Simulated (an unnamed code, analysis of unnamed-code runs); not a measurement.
# N_C-V_Si in SiC (F-43m), charge −1, part 2 of 3

Wanted: the geometry of N_C-V_Si at charge −1 in SiC (F-43m), and the states that it brings. We take a cell of 64 host atoms with 1 site emptied and 1 N put on a site of the host.

unnamed code; plane-wave PAW DFT, r2SCAN; relaxation and single points of a defect supercell at fixed charge in a uniform background.

So far: Set-up; Geometry, r2SCAN.

## (3) Levels and charges at this geometry

Level of this step: plane-wave PAW DFT, r2SCAN; single point of a charged defect supercell on the structure relaxed with r2SCAN (unnamed code).

The relaxed structure is kept and the sampling changed to a 2×2×2 shifted mesh. This run also reports how far each state near the gap is spread, and the spin density at the nuclei.

The sampling is now a 2×2×2 shifted mesh.

qm1_M2.point/input.yaml reads:

```yaml
crystal:
  checkpoint: "../qm1_M2.relax_smeared.run"
  host: checkpoint
total_charge: -1
basis:
  ecutwfc: 500
  xc_grid: 2
hamiltonian:
  xc: r2scan
kpoints:
  mp_grid: { grid: [2, 2, 2], shift: [0.5, 0.5, 0.5] }
magnetization:
  spin_polarized: true
  initial_magnetization: 2
  spin_locking: { lock_magnetization: hard }
scf:
  occupations: { method: fermi_dirac, width: 0.01 }
  max_iter: 60
output:
  forces: true
  eigenvalues: true
  charged_corrections:
    epsilon: 7.01
    static_epsilon: 10.34
    defect_position: [0.5, 0.5, 0.5]
  eigenstates: { localisation: true }
  populations: true
  efg: {}
  band_densities: [{ bands: [v1, v1] }, { bands: [c1, c1] }]
  write_density: true
  write_potential: true
  volumetric_format: npy
checkpoint:
  read: "../qm1_M2.relax_smeared.run"
  write: "../qm1_M2.point.run"
  compress: false
  write_wavefunctions: false
  write_every: 100000
```

The run is started by

```console
$ dft run input.yaml --threads 4 --pin off --max-ram 8478MiB --backend cpu --events-out ev --progress --plain --runs-dir out
```

Numbers of over 12 decimals in the logs are rounded to 6 here.

Output:

```text
[...]
Warning: the atoms were moved onto the symmetric positions of the space group found under crystal.symmetry.tolerance 1.0e-5 (fractional; [...]
Warning: at least one further symmetry operation maps every atom of the structure, as the run holds it, onto an atom to within 3.24e-5 (fractional), and is not used: no operation is sought that the atoms, as the run holds them, miss by more than 2.00e-5, [...]
[...]
Warning: checkpoint.read: the run can stay near the saved state's solution: 49 site(s) moved relative to the saved geometry (max |Δs| = 6.811e-6 fractional); [...]
crystal.checkpoint: the structure is that of <dir>, a `relax` run, at its step 6: its result, under r2scan at a charge of -1 e; 63 atoms read, 0 with a starting moment; crystal.structure_sha256 for this input is
[...]
Crystal: 63 atoms, lattice volume = 661.487 Å³
Basis set: ecut = 500 eV, 16831 PW (Γ), exchange–correlation on 128×128×128 points (8 copies of the dense FFT grid, shifted against one another)
Bands: 191, of which v1, the nominal top of the filled ones, is band 127 counted from 1 (126 counted from 0)
Symmetry: 2 space group operations
[...]
k-points: 3 of 8 (time reversal used)
[...]
Starting moments: Σ|m| = 2 μB on 63 of 63 sites; this step starts from the density that it was given
[...]
SCF iter  10: F=-28002.219051 eV  HF=-28002.219051 eV  |F-HF|=8.00e-9  |Δ(HF+E_count)|=   1.87e-8  Δρ=7.51e-7 (↑7.51e-7 ↓7.00e-7)  dr2=1.36e-8  dr2_τ=6.37e-11  dr2_m=3.35e-10  M=2.000 μB ∫|m|=2.279 μB  ethr=2.43e-11  ⟨swp⟩=8.0  Hψ=5777  notcnv=0
SCF 1 converged in 10 iterations: F = -28002.219051 eV  dr2 = 1.36e-8
[...]
this state was not tested for a lower state beside it, because the mixer in use, unlike msr1, does not test its closes by its own steps (another_mixer; see scf.mixing.algorithm and scf.lower_state_search)
SCF converged after 10 iterations
Magnetization: 2.0000 μB (128.0000 up, 126.0000 down)
Absolute magnetization: 2.2824 μB (∫|ρ↑−ρ↓|, with the PAW one-centre terms)
[...]
Per-site moments (μB) at R_I (Å): [(-4.19128265942805e-5, 0.776415), (-0.000503784, 0.776818), (-0.000503784, 0.776818), [... 60 left out ...]
Free energy (F): -28002.219051 eV
[...]
Internal energy: -28002.219051 eV  (E = F + TS)
E sigma→0 (E₀):  -28002.219051 eV
Fermi energy:    10.177752 (↑ 10.629137, ↓ 10.177752) eV
[...]
--- Forces (eV/Å), atoms counted from 1 ---
  atom   1  Si    -0.00302230    -0.00298530     0.00302230
  atom   2  Si    -0.00234234     0.00643301    -0.00606649
  [... 5 atoms left out ...]
  atom   8  N      0.13068495     0.13097934    -0.13068495
  [... 18 atoms left out ...]
  atom  27  Si    -0.06876395     0.07063002    -0.02362608
  atom  28  Si    -0.07010883     0.02373391    -0.07115952
  [... 2 atoms left out ...]
  atom  31  C      0.20563584    -0.11147188     0.11086776
  [... 10 atoms left out ...]
  atom  42  Si     0.02362608     0.07063002     0.06876395
  [... 1 atom left out ...]
  atom  44  Si     0.07115952     0.02373391     0.07010883
  [... 1 atom left out ...]
  atom  46  C     -0.11086776    -0.11147188    -0.20563584
  [... 3 atoms left out ...]
  atom  50  Si     0.02422919    -0.06875892    -0.07036234
  atom  51  Si     0.07036234    -0.06875892    -0.02422919
  [... 1 atom left out ...]
  atom  53  C     -0.11103594     0.20552240     0.11103594
  [... 10 atoms left out ...]
  max |Σ_I F_I| component: 4.96e-3 eV/Å
--- PAW observables at the nuclei: V_zz in 10²¹ V/m², potentials from the cell's mean, atoms counted from 1 ---
  [... 14 lines on atoms farther from the defect left out ...]
  atom   8  N  V_zz =    -5.998555   η = 0.0001   by run symmetry: allowed
            electrostatic potential = -516.988255 V   contact ρ = 1408.931803 e/Å³   contact ρ_s (e/Å³): all electrons -0.050887, valence -0.045040
  [... 36 lines on atoms farther from the defect left out ...]
  atom  27  Si V_zz =    -2.098454   η = 0.2770   by run symmetry: allowed
[...]
atom  28  Si V_zz =    -2.099719   η = 0.2774   by run symmetry: allowed
[...]
atom  31  C  V_zz =    +2.024648   η = 0.0495   by run symmetry: allowed
[...]
atom  42  Si V_zz =    -2.098454   η = 0.2770   by run symmetry: allowed
[...]
atom  44  Si V_zz =    -2.099719   η = 0.2774   by run symmetry: allowed
[...]
atom  46  C  V_zz =    +2.024648   η = 0.0495   by run symmetry: allowed
[...]
atom  50  Si V_zz =    -2.096399   η = 0.2775   by run symmetry: allowed
[...]
atom  51  Si V_zz =    -2.096399   η = 0.2775   by run symmetry: allowed
[...]
atom  53  C  V_zz =    +2.028479   η = 0.0492   by run symmetry: allowed
[...]
--- Charged-cell corrections in eV (Makov–Payne, q = -1.000 e, ε = 7.010 of the electrons, 10.340 with the ions) ---
[...]
E_corr1          = +0.334453  (monopole, q²α_M/2εL)
  F Makov-Payne    = n/a  (the rows are of the electrons' constant alone; dft place-levels tells what screens the charge)
[...]
--- Band table (eV; the first three rows and the last of 6) ---
[...]
[... further k-points left out ...]
--- Löwdin populations: 63 sites ---
  site symbol       q [e]    m [muB]
     0     Si      2.9092    -0.0002
     1     Si      2.9090    -0.0017
  [... 5 atoms left out ...]
     7      N      5.9531     0.0018
  [... 18 atoms left out ...]
    26     Si      2.8989    -0.0173
    27     Si      2.8990    -0.0173
  [... 2 atoms left out ...]
    30      C      4.9094     0.5876
  [... 10 atoms left out ...]
    41     Si      2.8989    -0.0173
  [... 1 atom left out ...]
    43     Si      2.8990    -0.0173
  [... 1 atom left out ...]
    45      C      4.9094     0.5876
  [... 3 atoms left out ...]
    49     Si      2.8990    -0.0174
    50     Si      2.8990    -0.0174
  [... 1 atom left out ...]
    52      C      4.9091     0.5883
  [... 10 atoms left out ...]
  spilling = 0.010811 (of n_electrons = 254.000000)
--- Band densities, each state counted as filled ---
  window                                       electrons  max residual (eV)  cut levels
  bands: [v1, v1]                    1.000000 + 1.000000             3.3e-4           2
  bands: [c1, c1]                    1.000000 + 1.000000             3.3e-4           2
```

Run time: 2.2 min. Hardware: 4 threads of Arm Neoverse V1, shared host; peak memory 3.5 GiB; 8 min of CPU time.

Under r2SCAN at a 2×2×2 shifted mesh the largest force component on this structure is 0.21 eV/Å, so it isn't at rest in these settings.

From eigenstates.tsv, first k-point; energies on the run's zero. The participation number counts the atoms that a state is spread over, of 63; bands count from 0.

```csv
spin,band,energy (eV),occupation,participation,largest share on,share
down,120,8.228,1.00,36.5,C13,0.07
down,121,8.229,1.00,7.3,N8,0.34
down,122,8.436,1.00,43.2,C29,0.04
down,123,8.673,1.00,43.1,C61,0.04
down,124,8.673,1.00,43.1,C60,0.04
down,125,9.351,1.00,9.0,C31,0.19
down,126,10.972,0.00,5.6,C31,0.29
down,127,10.973,0.00,5.6,C53,0.39
down,128,11.811,0.00,58.9,Si4,0.03
down,129,11.812,0.00,58.9,Si2,0.02
down,130,11.813,0.00,59.0,Si1,0.02
up,122,8.268,1.00,7.9,N8,0.32
up,123,8.395,1.00,43.2,C29,0.04
up,124,8.606,1.00,41.6,C61,0.05
up,125,8.606,1.00,41.6,C60,0.05
up,126,9.499,1.00,6.8,C53,0.34
up,127,9.499,1.00,6.8,C31,0.26
up,128,11.777,0.00,58.6,Si12,0.02
up,129,11.787,0.00,58.6,Si4,0.03
up,130,11.787,0.00,58.6,Si2,0.02
up,131,13.082,0.00,56.0,Si1,0.03
up,132,13.189,0.00,55.9,Si25,0.03
```

Under r2SCAN at the first k-point of a 2×2×2 shifted mesh, the highest filled state is spin up, spread over 7 of 63 atoms, and the lowest empty one, 1.47 eV above it, is spin down, spread over 6 of 63 atoms.

Löwdin populations of the atoms near the centre, and their excess over far atoms of the same element, which can also hold differences between inequivalent host sites (the log counts sites from 0):

```csv
atom,distance from the centre (Å),electrons,excess
C31,2.06,4.909,-0.118
C46,2.06,4.909,-0.118
C53,2.06,4.909,-0.119
N8,2.15,5.953,-
Si27,3.05,2.899,-0.012
Si42,3.05,2.899,-0.012
Si28,3.05,2.899,-0.012
Si44,3.05,2.899,-0.012
```

The largest moments in the atoms' spheres: C53 0.31, C31 0.31, C46 0.31, C55 0.03, C54 0.03, C47 0.02 μB.

Contact couplings A = (2/3) μ0 ge μB gN μN ρs / (2S h), for each element's most abundant magnetic isotope:

```csv
atom,isotope,distance from the centre (Å),contact spin density (e/Å³),A (MHz)
C31,13C,2.06,0.838,69.8
C46,13C,2.06,0.838,69.8
C53,13C,2.06,0.838,69.8
Si59,29Si,3.08,-0.210,13.8
Si57,29Si,3.07,-0.210,13.8
Si58,29Si,3.07,-0.210,13.8
Si50,29Si,3.05,-0.170,11.2
Si51,29Si,3.06,-0.170,11.2
Si28,29Si,3.05,-0.170,11.2
Si44,29Si,3.05,-0.170,11.2
```

Spin density in the ac plane at fractional y = 0.500, through the centre, with atoms of Si within 0.45 Å of it.

Values in units of 1e-2 e/Å³, 13 rows by 16 columns, each cell a mean:
```
 0.1  0.0  0.0  0.0  0.0  0.0  0.0  0.0  0.0  0.0  0.0  0.0  0.0  0.0  0.0  0.0
 0.0  0.0  0.3  0.3  0.0  0.1  0.1  0.0  0.0  0.0  0.1  0.0  0.1  0.3  0.1  0.0
 0.0  0.1  0.4  0.3  0.0 -0.1 -0.1  0.0  0.0  0.0 -0.1 -0.1  0.1  0.4  0.2  0.0
 0.0  0.0  0.0  0.0 -0.2 -0.2  0.2  0.2  0.1  0.3  0.0 -0.2 -0.1  0.0  0.0  0.0
 0.0  0.0  0.1 -0.1 -0.2  1.3  2.3  1.0  0.5  1.9  2.1  0.3 -0.2  0.0  0.1  0.0
 0.0  0.0  0.0  0.0  0.2  1.5  2.0  0.7  0.1  1.1  1.5  0.4 -0.1  0.0  0.0  0.0
 0.0  0.0  0.0  0.0  0.1  0.4  0.4  0.0 -0.1  0.4  0.5  0.1  0.0  0.0  0.0  0.0
 0.0  0.0  0.0  0.0  0.0  0.0  0.0  0.1  0.7  2.1  2.1  0.4 -0.1  0.0  0.0  0.0
 0.0  0.0  0.0  0.0  0.0  0.0  0.0  0.2  0.8  1.7  1.3 -0.1 -0.2  0.0  0.0  0.0
 0.0  0.0  0.0  0.0  0.0  0.0  0.0  0.0  0.1  0.1 -0.3 -0.2  0.0  0.0  0.0  0.0
 0.0  0.0  0.0  0.0  0.0  0.0  0.0  0.0  0.0  0.0  0.0  0.0  0.2  0.5  0.2  0.0
 0.1  0.1  0.0  0.0  0.0  0.0  0.0  0.0  0.0  0.0  0.0  0.0  0.1  0.2  0.1  0.0
 0.1  0.1  0.0  0.0  0.0  0.0  0.0  0.0  0.0  0.0  0.0  0.0  0.0  0.0  0.0  0.1
```
Columns run along a (8.7 Å), rows up along c (8.7 Å). Atoms in or near the plane, at fractional coordinates: Si at (0.00, 0.00), Si at (0.25, 0.25), Si at (0.00, 0.50), Si at (0.25, 0.75), Si at (0.50, 0.00), Si at (0.75, 0.25), Si at (0.75, 0.75).

Valence density in the ac plane at fractional y = 0.500, through the centre, with atoms of Si within 0.45 Å of it. It is the smooth field of the valence electrons, not physical close to the nuclei.

Values in e/Å³, 13 rows by 16 columns, each cell a mean:
```
0.25 0.39 0.24 0.11 0.09 0.18 0.35 0.31 0.25 0.38 0.24 0.11 0.09 0.18 0.36 0.32
0.27 0.33 0.35 0.29 0.27 0.33 0.34 0.29 0.26 0.32 0.34 0.29 0.27 0.34 0.35 0.29
0.09 0.17 0.34 0.32 0.24 0.37 0.24 0.11 0.09 0.17 0.34 0.30 0.24 0.38 0.24 0.11
0.07 0.15 0.32 0.26 0.17 0.34 0.20 0.07 0.06 0.14 0.32 0.25 0.18 0.35 0.22 0.09
0.21 0.28 0.36 0.34 0.30 0.31 0.19 0.08 0.07 0.14 0.28 0.32 0.31 0.36 0.32 0.24
0.30 0.40 0.27 0.14 0.10 0.11 0.09 0.05 0.05 0.08 0.12 0.11 0.11 0.20 0.36 0.35
0.14 0.34 0.22 0.08 0.05 0.05 0.04 0.03 0.03 0.05 0.07 0.06 0.06 0.14 0.32 0.22
0.33 0.41 0.31 0.19 0.13 0.12 0.09 0.04 0.04 0.10 0.15 0.16 0.16 0.25 0.37 0.37
0.16 0.25 0.40 0.39 0.27 0.27 0.15 0.06 0.05 0.14 0.31 0.35 0.32 0.39 0.29 0.18
0.06 0.14 0.32 0.23 0.12 0.30 0.18 0.07 0.05 0.14 0.31 0.20 0.13 0.33 0.21 0.08
0.12 0.21 0.36 0.35 0.32 0.43 0.29 0.15 0.13 0.22 0.37 0.35 0.31 0.40 0.27 0.14
0.32 0.37 0.31 0.22 0.21 0.30 0.38 0.36 0.32 0.38 0.31 0.22 0.20 0.28 0.37 0.35
0.17 0.35 0.22 0.09 0.07 0.16 0.33 0.25 0.17 0.35 0.21 0.09 0.07 0.15 0.33 0.25
```
Columns run along a (8.7 Å), rows up along c (8.7 Å). Atoms in or near the plane, at fractional coordinates: Si at (0.00, 0.00), Si at (0.25, 0.25), Si at (0.00, 0.50), Si at (0.25, 0.75), Si at (0.50, 0.00), Si at (0.75, 0.25), Si at (0.75, 0.75).

Electrostatic potential energy in the ac plane at fractional y = 0.500, through the centre, with atoms of Si within 0.45 Å of it. With pseudopotentials it is smooth inside the atoms' cores, unlike the true potential.

Ten even steps from '_' (-54 eV) to '@' (16 eV), each cell a mean:
```
__::**%%@@@@@@@@@@%%++..__::**%%@@@@@@@@@@%%++..
==**%%@@@@@@@@@@@@%%##++==**%%@@@@@@@@@@@@%%##++
%%%%%%@@@@%%%%%%@@@@%%%%%%%%%%@@@@%%%%@@@@@@%%%%
@@@@@@@@%%##**##%%@@@@@@@@@@@@@@%%****##%%@@@@@@
@@@@@@%%**--..==##%%@@@@@@@@@@%%**::..==##%%@@@@
@@@@@@%%==____..**%%@@@@@@@@@@%%==____..**%%@@@@
@@@@@@%%++..__::**%%@@@@@@@@@@%%++..__::**%%@@@@
@@@@@@%%##====++%%@@@@@@@@@@@@%%##++==**%%@@@@@@
%%%%@@@@%%%%##%%@@@@@@@@@@@@@@@@%%%%%%%%%%@@@@%%
**##%%@@@@@@@@@@@@@@@@@@@@@@@@@@@@@@@@@@@@%%%%**
..==##%%@@@@@@@@@@@@@@@@@@@@@@@@@@@@@@@@@@%%**::
__..**%%@@@@@@@@@@@@@@@@@@@@@@@@@@@@@@@@@@%%==__
__::**%%@@@@@@@@@@@@@@@@@@@@@@@@@@@@@@@@@@%%++..
==**%%@@@@@@@@@@@@@@@@@@@@@@@@@@@@@@@@@@@@%%##++
%%%%%%@@@@%%%%%%@@@@@@@@@@@@@@@@@@%%%%%%@@@@%%%%
@@@@@@%%%%****##%%@@@@@@@@@@@@@@%%****##%%@@@@@@
@@@@@@%%**::..--##%%@@@@@@@@@@%%++::..==##%%@@@@
@@@@@@%%==____..**%%@@@@@@@@@@##==____..**%%@@@@
@@@@@@%%++..__::**%%@@@@@@@@@@%%++..__::##%%@@@@
@@@@@@%%##++==**%%@@@@@@@@@@@@%%##++==**%%@@@@@@
%%%%@@@@%%%%%%%%%%@@@@%%%%%%@@@@%%%%%%%%@@@@@@%%
**##%%@@@@@@@@@@@@%%%%****##%%@@@@@@@@@@@@@@%%**
..==##%%@@@@@@@@@@%%**::..==##%%@@@@@@@@@@%%**::
__..**%%@@@@@@@@@@%%==____..**%%@@@@@@@@@@%%==__
```
Columns run along a (8.7 Å; values clipped at the 3rd and 97th percentile), rows up along c (8.7 Å). Atoms in or near the plane, at fractional coordinates: Si at (0.00, 0.00), Si at (0.25, 0.25), Si at (0.00, 0.50), Si at (0.25, 0.75), Si at (0.50, 0.00), Si at (0.75, 0.25), Si at (0.75, 0.75).

[end of part 2 of 3]

[Logs are printed without paths, hosts, clocks, repeated set-up lines and the standing remarks that a program may print on its own settings, such as how far it seeks lower states.]

[Hosts, paths, dates, database ids (printed as entryN), source tags and the programs' standing remarks are cut or masked in the printed files.]

[A defect's name tells the site on which it was built; relaxed atoms can leave that site.]

[For some hosts the program warned that the k-mesh of the response run may be too coarse for force constants and the static dielectric constant; such warnings are not shown here.]
